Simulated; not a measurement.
# Charge state +1 of H_i (bond centre, by O) in MgO (Fm-3m)

One charge state (+1) of a hydrogen interstitial in MgO (Fm-3m), run in a cell of 54 host atoms with 1 H put in.

Method: plane-wave PAW DFT, r2SCAN; relaxation and single points of a defect supercell at fixed charge in a uniform background.

## 1. The starting structure

The cell holds 55 atoms: 27 Mg, 27 O and 1 H. Cell: a = 8.919 Å, b = 8.919 Å, c = 8.919 Å, α = 60.0°, β = 60.0°, γ = 60.0°. It derives from MgO (space group Fm-3m). Nearest the centre at fractional (0.417, 0.583, 0.583): H55 at 0.00 Å, O28 at 1.05 Å, Mg35 at 1.05 Å, Mg51 at 2.35 Å, Mg47 at 2.35 Å, Mg29 at 2.35 Å, Mg33 at 2.35 Å, O12 at 2.35 Å. The cell carries charge +1.

As a file:

```xyz
55
Lattice="0.0000 6.3066 6.3066 6.3066 0.0000 6.3066 6.3066 6.3066 0.0000" Properties=species:S:1:pos:R:3 pbc="T T T"
Mg    0.0000    0.0000    0.0000
O     2.1022    2.1022    2.1022
Mg    2.1022    2.1022    0.0000
O     4.2044    4.2044    2.1022
Mg    4.2044    4.2044    0.0000
O     6.3066    6.3066    2.1022
Mg    2.1022    0.0000    2.1022
O     4.2044    2.1022    4.2044
Mg    4.2044    2.1022    2.1022
O     6.3066    4.2044    4.2044
Mg    6.3066    4.2044    2.1022
O     8.4088    6.3066    4.2044
Mg    4.2044    0.0000    4.2044
O     6.3066    2.1022    6.3066
Mg    6.3066    2.1022    4.2044
O     8.4088    4.2044    6.3066
Mg    8.4088    4.2044    4.2044
O    10.5110    6.3066    6.3066
Mg    0.0000    2.1022    2.1022
O     2.1022    4.2044    4.2044
Mg    2.1022    4.2044    2.1022
O     4.2044    6.3066    4.2044
Mg    4.2044    6.3066    2.1022
O     6.3066    8.4088    4.2044
Mg    2.1022    2.1022    4.2044
O     4.2044    4.2044    6.3066
Mg    4.2044    4.2044    4.2044
O     6.3066    6.3066    6.3066
Mg    6.3066    6.3066    4.2044
O     8.4088    8.4088    6.3066
Mg    4.2044    2.1022    6.3066
O     6.3066    4.2044    8.4088
Mg    6.3066    4.2044    6.3066
O     8.4088    6.3066    8.4088
Mg    8.4088    6.3066    6.3066
O    10.5110    8.4088    8.4088
Mg    0.0000    4.2044    4.2044
O     2.1022    6.3066    6.3066
Mg    2.1022    6.3066    4.2044
O     4.2044    8.4088    6.3066
Mg    4.2044    8.4088    4.2044
O     6.3066   10.5110    6.3066
Mg    2.1022    4.2044    6.3066
O     4.2044    6.3066    8.4088
Mg    4.2044    6.3066    6.3066
O     6.3066    8.4088    8.4088
Mg    6.3066    8.4088    6.3066
O     8.4088   10.5110    8.4088
Mg    4.2044    4.2044    8.4088
O     6.3066    6.3066   10.5110
Mg    6.3066    6.3066    8.4088
O     8.4088    8.4088   10.5110
Mg    8.4088    8.4088    8.4088
O    10.5110   10.5110   10.5110
H     7.3577    6.3066    6.3066
```

The host's dielectric constants go in as inputs: 3.23 for the electrons alone, 10.09 with the ions, from a response run on this crystal (DFPT, PBEsol) at that run's own cell.

The cell's shortest repeat is 8.9 Å.

## 2. Relaxation, r2SCAN

Random displacements of about 0.05 Å break the site symmetry at the start, so that the relaxation can reach a distorted minimum if there is one. Forces are taken at one point at (¼, ¼, ¼). The cell holds 1 electron fewer than the neutral one, with a uniform background that keeps it neutral on the whole.

qp1.relax/input.yaml

```yaml
crystal:
  lattice:
    - [0.0, 2.10219755, 2.10219755]
    - [2.10219755, 0.0, 2.10219755]
    - [2.10219755, 2.10219755, 0.0]
  atoms:
    - { symbol: Mg, position: [0.0, 0.0, 0.0] }
    - { symbol: O, position: [0.5, 0.5, 0.5] }
  supercell: [3, 3, 3]
  defects:
    - { interstitial: { symbol: H, position: [0.416667, 0.583333, 0.583333] } }
total_charge: 1
basis:
  ecutwfc: 500
  xc_grid: 2
hamiltonian:
  xc: r2scan
kpoints:
  mp_grid: { grid: [1, 1, 1], shift: [0.25, 0.25, 0.25] }
scf:
  occupations: { method: fixed }
  max_iter: 60
output:
  forces: true
  charged_corrections: { epsilon: 3.23, static_epsilon: 10.09 }
relax:
  f_tol: 0.02
  max_steps: 80
  random_displacement: { amplitude: 0.05, seed: 1613 }
checkpoint:
  write: "../qp1.relax.run"
  compress: false
  write_wavefunctions: true
  write_every: 100000
```

Command:

```sh
> dft run input.yaml --threads 4 --pin off --max-ram 7536MiB --backend cpu --events-out ev --progress --plain --runs-dir out
```

Numbers of over 12 decimals in the logs are rounded to 6 here.

Output:

```text
[... repeated set-up lines and file paths are left out, and long positions are rounded to six places ...]
Engine: dft, x86_64-unknown-linux-gnu
Pseudopotentials: kind: paw
Pseudopotential: Mg, paw, valence charge 10, recommended cutoff 500 eV (meta_gga), Mg.paw
Pseudopotential: O, paw, valence charge 6, recommended cutoff 500 eV (meta_gga), O.paw
Pseudopotential: H, paw, valence charge 1, recommended cutoff 500 eV (meta_gga), H.paw
Functional definition: r2SCAN
  parameter k0 = 0.174
  parameter k1 = 0.065
  parameter a1 = 4.9479
  exchange = r2scan_x(k0 = k0, k1 = k1, a1 = a1)
  correlation = r2scan_c
Crystal: 55 atoms, lattice volume = 501.666 Å³
Basis set: ecut = 500 eV, 12675 PW (Γ), exchange–correlation on 144×144×144 points (8 copies of the dense FFT grid, shifted against one another)
Bands: 271, of which v1, the nominal top of the filled ones, is band 216 counted from 1 (215 counted from 0)
Symmetry: 1 space group operations
k-points: 1
Non-local potential: Mg, projectors of the file, l = 0: 3, l = 1: 2, l = 2: 1
Non-local potential: O, projectors of the file, l = 0: 2, l = 1: 2, l = 2: 1
Non-local potential: H, projectors of the file, l = 0: 2, l = 1: 1
PAW form: soft (Blöchl's): semilocal exchange-correlation on the pseudo side does not see the compensation charge
PAW frozen core: Mg, regenerated for the run's functional (the file was generated under x = pbe(κ = 0.804, μ = 0.219515), c = pbe(β = 0.066725))
PAW frozen core: O, regenerated for the run's functional (the file was generated under x = pbe(κ = 0.804, μ = 0.219515), c = pbe(β = 0.066725))
PAW one-centre angular grid: Mg, 302 points (default); XC on 224 Gauss nodes
PAW one-centre angular grid: O, 302 points (default); XC on 160 Gauss nodes
PAW one-centre angular grid: H, 302 points (default); XC on 160 Gauss nodes
Initial density: superposition of atomic densities (neutral atoms scaled as one to the charged cell's electrons: chi_scale 0, normalization atom), corrected by the library's trained network
Initial wavefunctions: pseudopotential atomic-orbital guess
Functional: x = r2scan, c = r2scan; τ floored in thin density (d = 2e-4 eV/Å³)
SCF iter   1: F=—  HF=-67470.915779 eV  |F-HF|=—  |Δ(HF+E_count)|=         —  Δρ=1.94e-2  dr2=1.81e0  dr2_τ=2.06e0  ethr=1.77e-3  ⟨swp⟩=5.0  Hψ=803  notcnv=0  defer=53
preconditioner: auto → Resta (q_TF=auto, 2.661 Å⁻¹)  ε∞=2.9  [insulator: Δε(μ)=5.727 eV  Ē_g=17.579 eV  n_scr=168 (ndim 8)  ℏωp=24.4 eV  f_vac=0.000  ε∞_Penn≈2.9]
SCF iter   2: F=—  HF=-67472.708302 eV  |F-HF|=—  |Δ(HF+E_count)|=    1.79e0  Δρ=8.92e-3  dr2=3.66e-1  dr2_τ=2.13e-2  ethr=4.18e-4  ⟨swp⟩=3.0  Hψ=400  notcnv=0  defer=53
SCF iter   3: F=—  HF=-67472.639201 eV  |F-HF|=—  |Δ(HF+E_count)|=   6.91e-2  Δρ=2.72e-3  dr2=3.48e-2  dr2_τ=3.83e-3  ethr=8.46e-5  ⟨swp⟩=3.0  Hψ=481  notcnv=0  defer=53
SCF iter   4: F=—  HF=-67472.636427 eV  |F-HF|=—  |Δ(HF+E_count)|=   2.77e-3  Δρ=1.10e-3  dr2=4.36e-3  dr2_τ=7.49e-4  ethr=8.05e-6  ⟨swp⟩=3.0  Hψ=415  notcnv=0  defer=53
SCF iter   5: F=—  HF=-67472.636866 eV  |F-HF|=—  |Δ(HF+E_count)|=   4.39e-4  Δρ=2.79e-4  dr2=3.01e-4  dr2_τ=3.90e-5  ethr=1.01e-6  ⟨swp⟩=2.0  Hψ=479  notcnv=0  defer=53
SCF iter   6: F=—  HF=-67472.636969 eV  |F-HF|=—  |Δ(HF+E_count)|=   1.02e-4  Δρ=8.87e-5  dr2=2.36e-5  dr2_τ=4.21e-6  ethr=6.97e-8  ⟨swp⟩=2.0  Hψ=405  notcnv=0  defer=53
SCF iter   7: F=-67472.636969 eV  HF=-67472.636969 eV  |F-HF|=2.81e-7  |Δ(HF+E_count)|=   4.56e-7  Δρ=2.34e-5  dr2=1.90e-6  dr2_τ=2.87e-7  ethr=2.31e-9  ⟨swp⟩=4.0  Hψ=815  notcnv=0
SCF 1 converged in 7 iterations: F = -67472.636969 eV  dr2 = 1.90e-6
  greatest PAW one-centre occupation: 1.000 electrons in one spin orbital (limit 2), on the Mg atom at site 52 (counted from 0), in its partial waves of l = 0
relax step   1: F+E_penalty+E_count = -67472.63696889 eV  Δ(F+E_penalty+E_count) = +0.000e0 eV  max|allowed force component| = 1.948e1 eV/Å  Δτ_max = 0.0000 Å  (7 SCF iters, dr2 threshold 1.00e-5 eV, accepted)
[... the SCF cycles and remarks between the steps are left out from here to the last step ...]
relax step   2: F+E_penalty+E_count = -67475.82896664 eV  Δ(F+E_penalty+E_count) = -3.192e0 eV  max|allowed force component| = 1.027e1 eV/Å  Δτ_max = 0.0857 Å  (6 SCF iters, dr2 threshold 1.00e-4 eV, accepted)
relax step   3: F+E_penalty+E_count = -67477.49603141 eV  Δ(F+E_penalty+E_count) = -1.667e0 eV  max|allowed force component| = 4.162e0 eV/Å  Δτ_max = 0.1487 Å  (6 SCF iters, dr2 threshold 1.00e-4 eV, accepted)
relax step   4: F+E_penalty+E_count = -67478.05867508 eV  Δ(F+E_penalty+E_count) = -5.626e-1 eV  max|allowed force component| = 1.878e0 eV/Å  Δτ_max = 0.2000 Å  (6 SCF iters, dr2 threshold 1.00e-4 eV, accepted)
relax step   5: F+E_penalty+E_count = -67478.19162014 eV  Δ(F+E_penalty+E_count) = -1.329e-1 eV  max|allowed force component| = 9.721e-1 eV/Å  Δτ_max = 0.2000 Å  (5 SCF iters, dr2 threshold 1.00e-4 eV, accepted)
relax step   6: F+E_penalty+E_count = -67478.33908161 eV  Δ(F+E_penalty+E_count) = -1.475e-1 eV  max|allowed force component| = 1.491e0 eV/Å  Δτ_max = 0.2000 Å  (5 SCF iters, dr2 threshold 1.00e-4 eV, accepted)
relax step   7: F+E_penalty+E_count = -67478.49130917 eV  Δ(F+E_penalty+E_count) = -1.522e-1 eV  max|allowed force component| = 6.089e-1 eV/Å  Δτ_max = 0.2000 Å  (6 SCF iters, dr2 threshold 1.00e-4 eV, accepted)
relax step   8: F+E_penalty+E_count = -67478.51448450 eV  Δ(F+E_penalty+E_count) = -2.318e-2 eV  max|allowed force component| = 4.619e-2 eV/Å  Δτ_max = 0.1063 Å  (5 SCF iters, dr2 threshold 6.18e-5 eV, accepted)
relax step   9: F+E_penalty+E_count = -67478.51448906 eV  Δ(F+E_penalty+E_count) = -4.562e-6 eV  max|allowed force component| = 4.494e-2 eV/Å  Δτ_max = 0.0000 Å  (4 SCF iters, accepted)
SCF iter   1: F=—  HF=-67478.513996 eV  |F-HF|=—  |Δ(HF+E_count)|=         —  Δρ=2.91e-4  dr2=1.52e-4  dr2_τ=6.54e-4  ethr=3.42e-7  ⟨swp⟩=5.0  Hψ=629  notcnv=0  defer=53
SCF iter   2: F=—  HF=-67478.514023 eV  |F-HF|=—  |Δ(HF+E_count)|=   2.67e-5  Δρ=1.54e-4  dr2=4.18e-5  dr2_τ=4.81e-6  ethr=3.51e-8  ⟨swp⟩=2.0  Hψ=437  notcnv=0  defer=53
SCF iter   3: F=—  HF=-67478.514618 eV  |F-HF|=—  |Δ(HF+E_count)|=   5.95e-4  Δρ=3.69e-5  dr2=4.56e-6  dr2_τ=1.01e-6  ethr=9.68e-9  ⟨swp⟩=2.0  Hψ=406  notcnv=0  defer=46
SCF iter   4: F=—  HF=-67478.514618 eV  |F-HF|=—  |Δ(HF+E_count)|=   8.60e-8  Δρ=9.02e-6  dr2=1.77e-7  dr2_τ=2.62e-8  ethr=1.05e-9  ⟨swp⟩=2.0  Hψ=441  notcnv=0  defer=46
SCF iter   5: F=-67478.514618 eV  HF=-67478.514618 eV  |F-HF|=1.67e-8  |Δ(HF+E_count)|=   1.34e-7  Δρ=2.85e-6  dr2=3.13e-8  dr2_τ=5.95e-9  ethr=2.31e-11  ⟨swp⟩=4.0  Hψ=814  notcnv=0
SCF 10 converged in 5 iterations: F = -67478.514618 eV  dr2 = 3.13e-8
relax step  10: F+E_penalty+E_count = -67478.51461797 eV  Δ(F+E_penalty+E_count) = -1.289e-4 eV  max|allowed force component| = 8.119e-4 eV/Å  Δτ_max = 0.0076 Å  (5 SCF iters, accepted)
NSCF: frozen V_eff on 1 k-points
the band table was solved once a step of the walk had ended and its energy, with any forces and stress, was formed, with the checks that follow a solve (1077 applications of the Hamiltonian). They found nothing against the state; [...]
iter 1 solved again at ethr=7.19e-12 eV; its pass at ethr=3.10e-3 eV (dr2=3.11e-8 eV) is discarded
SCF iter   1: F=—  HF=-67478.514618 eV  |F-HF|=—  |Δ(HF+E_count)|=         —  Δρ=2.85e-6  dr2=3.13e-8  dr2_τ=5.95e-9  ethr=7.19e-12  ⟨swp⟩=1.0  Hψ=751  notcnv=0
SCF iter   2: F=-67478.514618 eV  HF=-67478.514618 eV  |F-HF|=1.28e-9  |Δ(HF+E_count)|=   3.49e-9  Δρ=9.87e-7  dr2=4.34e-9  dr2_τ=8.80e-10  ethr=7.19e-12  ⟨swp⟩=4.0  Hψ=600  notcnv=0
SCF 11 converged in 2 iterations: F = -67478.514618 eV  dr2 = 4.34e-9
NSCF: frozen V_eff on 1 k-points
the band table was solved once a step of the walk had ended and its energy, with any forces and stress, was formed, with the checks that follow a solve (790 applications of the Hamiltonian). They found nothing against the state; [...]
SCF converged after 2 iterations
Free energy (F): -67478.514618 eV
Harris-Foulkes:  -67478.514618 eV  (|F-HF|=1.28e-9)
Internal energy: -67478.514618 eV  (E = F + TS)
E sigma→0 (E₀):  -67478.514618 eV
Fermi energy:    7.807107 eV
--- Per-component energies (eV) ---
  E_band       = -8391.913143
  E_kinetic    = 6941.982833
  E_local      = -43284.792368  (includes V_loc(G=0)·N_el)
  E_nonlocal   = 3849.584792
  E_hartree    = 15008.783460
  E_xc         = -2790.271871
  E_vxc        = -4026.882418  (∫ρ·V_xc dr)
  E_paw        = -12313.305588  (= ΣΔE_a)
  E_vpaw       = -2149.824012  (= ΣTr[D̂ρ^β])
  E_aug_tail   = 0.027501  (compensation charges beyond the density's cutoff)
  E_vtau       = 260.423660  (kinetic-family band-sum trace: ∫τ·v_τ [+ j·A + Jᵃ·Aᵃ] dr)
  E_ewald      = -34888.953351
  E_core_change = -1.570025  (= ΣΔE_core)
  E_smearing   = -0.000000  (= −TS)
  E_closure    = -0.000000  (closes the sum)
  E_deformation_potential = 18.514474  (in the stress; not in F)
  Σ components = -67478.514618   (vs F -67478.514618, Δ=0.00e0)
--- Forces (eV/Å), atoms counted from 1 ---
  atom   1  Mg    -0.00058211     0.00055210     0.00085042
  atom   2  O     -0.00099593     0.00036309     0.00065657
  [... 9 atoms left out ...]
  atom  12  O     -0.00079112     0.00059970     0.00059000
  [... 3 atoms left out ...]
  atom  16  O     -0.00080942     0.00040491     0.00071639
  [... 11 atoms left out ...]
  atom  28  O     -0.00056996     0.00100436     0.00022210
  atom  29  Mg    -0.00011981     0.00069172    -0.00011684
  [... 3 atoms left out ...]
  atom  33  Mg    -0.00024747     0.00033437     0.00056307
  atom  34  O     -0.00002140     0.00097012     0.00100625
  atom  35  Mg    -0.00142752     0.00054536     0.00015601
  [... 11 atoms left out ...]
  atom  47  Mg    -0.00077759     0.00068549     0.00044126
  [... 3 atoms left out ...]
  atom  51  Mg    -0.00097839     0.00052692     0.00105447
  [... 3 atoms left out ...]
  atom  55  H     -0.00111418     0.00002650     0.00101205
  max |Σ_I F_I| component: 3.63e-2 eV/Å
--- Charged-cell corrections in eV (Makov–Payne, q = +1.000 e, ε = 10.090) ---
  F (periodic)     = -67478.514618  (uncorrected; the corrections below are reported, never added to it)
  E_corr1          = +0.259377  (monopole, q²α_M/2εL)
  F Makov-Payne    = -67478.255241  (F + E_corr1; no measured alignment; for a localised charge, not one spread in a band: unchecked)
  no potential alignment in this run, which stands beside a crystal: run the host's input off dft write-host-input, and read the two finished runs by dft place-levels (neither reads a slab, a wire or a sheet, whose cell leaves a vacuum)
--- Band table (eV) ---
  k-point 0: bands = ["-67.3239", "-67.3229", "-67.3225", "-67.1934", [... 263 left out ...] "21.3936", "21.3943", "21.4426", "21.6256"]
--- Relaxed structure (10 steps of the walk, 10 accepted, 0 SCFs on fresh bases) ---
  F+E_penalty+E_count = -67478.51461797 eV   max|allowed force component| = 8.119e-4 eV/Å
  atoms:
    - { symbol: Mg, position: [-0.001265, 0.001353, 0.001689] }
    - { symbol: O, position: [0.164707, 0.167272, 0.167606] }
    [... 9 atoms left out ...]
    - { symbol: O, position: [0.164417, 0.501574, 0.833469] }
    [... 3 atoms left out ...]
    - { symbol: O, position: [0.164414, 0.833139, 0.501907] }
    [... 11 atoms left out ...]
    - { symbol: O, position: [0.497541, 0.500212, 0.500518] }
    - { symbol: Mg, position: [0.326119, 0.328747, 0.674230] }
    [... 3 atoms left out ...]
    - { symbol: Mg, position: [0.326105, 0.673921, 0.329065] }
    - { symbol: O, position: [0.497323, 0.827666, 0.500310] }
    - { symbol: Mg, position: [0.309368, 0.680863, 0.681181] }
    [... 11 atoms left out ...]
    - { symbol: Mg, position: [0.678195, 0.312092, 0.681128] }
    [... 3 atoms left out ...]
    - { symbol: Mg, position: [0.678167, 0.680780, 0.312462] }
    [... 3 atoms left out ...]
    - { symbol: H, position: [0.541780, 0.544611, 0.545043] }
```

It took 44 s on 4 threads of Intel Xeon 6975P-C (Granite Rapids), shared host; peak memory 1.6 GiB.

The steps of the relaxation:

```
step  energy less that of the first step (eV)  largest force component (eV/Å)
   1                                   0.0000                         19.4821
   2                                  -3.1920                         10.2726
   3                                  -4.8591                          4.1621
   4                                  -5.4217                          1.8782
   5                                  -5.5547                          0.9721
   6                                  -5.7021                          1.4911
   7                                  -5.8543                          0.6089
   8                                  -5.8775                          0.0462
   9                                  -5.8775                          0.0449
  10                                  -5.8776                          0.0008
```

The atoms that moved most (Å, from the sites as typed, ahead of the random displacement, the mean shift of all atoms taken out):

```
atom      dx      dy      dz  length
 H55  -0.486   0.545   0.544   0.911
Mg35   0.181  -0.062  -0.062   0.201
Mg47  -0.043   0.161  -0.062   0.178
Mg51  -0.043  -0.062   0.161   0.178
Mg33   0.019  -0.075   0.000   0.077
Mg29   0.019   0.000  -0.075   0.077
 O46   0.002  -0.053  -0.053   0.075
 O30  -0.034  -0.053  -0.018   0.065
```

The largest force component ends at 0.0008 eV/Å, within the tolerance of 0.02 eV/Å. The energy fell by 5.88 eV, counted from the randomly displaced start.

Neighbours of H55 at the end:

```
atom  distance (Å)
 O28         0.970
Mg35         1.920
Mg47         1.921
Mg51         1.922
 O30         2.199
 O34         2.200
 O46         2.201
Mg53         2.660
```

[end of part 1 of 2]

[Logs are printed without paths, hosts, clocks, repeated set-up lines and the standing remarks that a program may print on its own settings, such as how far it seeks lower states.]

[Hosts, paths, dates, database ids (printed as entryN), source tags and the programs' standing remarks are cut or masked in the printed files.]

[A defect's name tells the site on which it was built; relaxed atoms can leave that site.]

[For some hosts the program warned that the k-mesh of the response run may be too coarse for force constants and the static dielectric constant; such warnings are not shown here.]
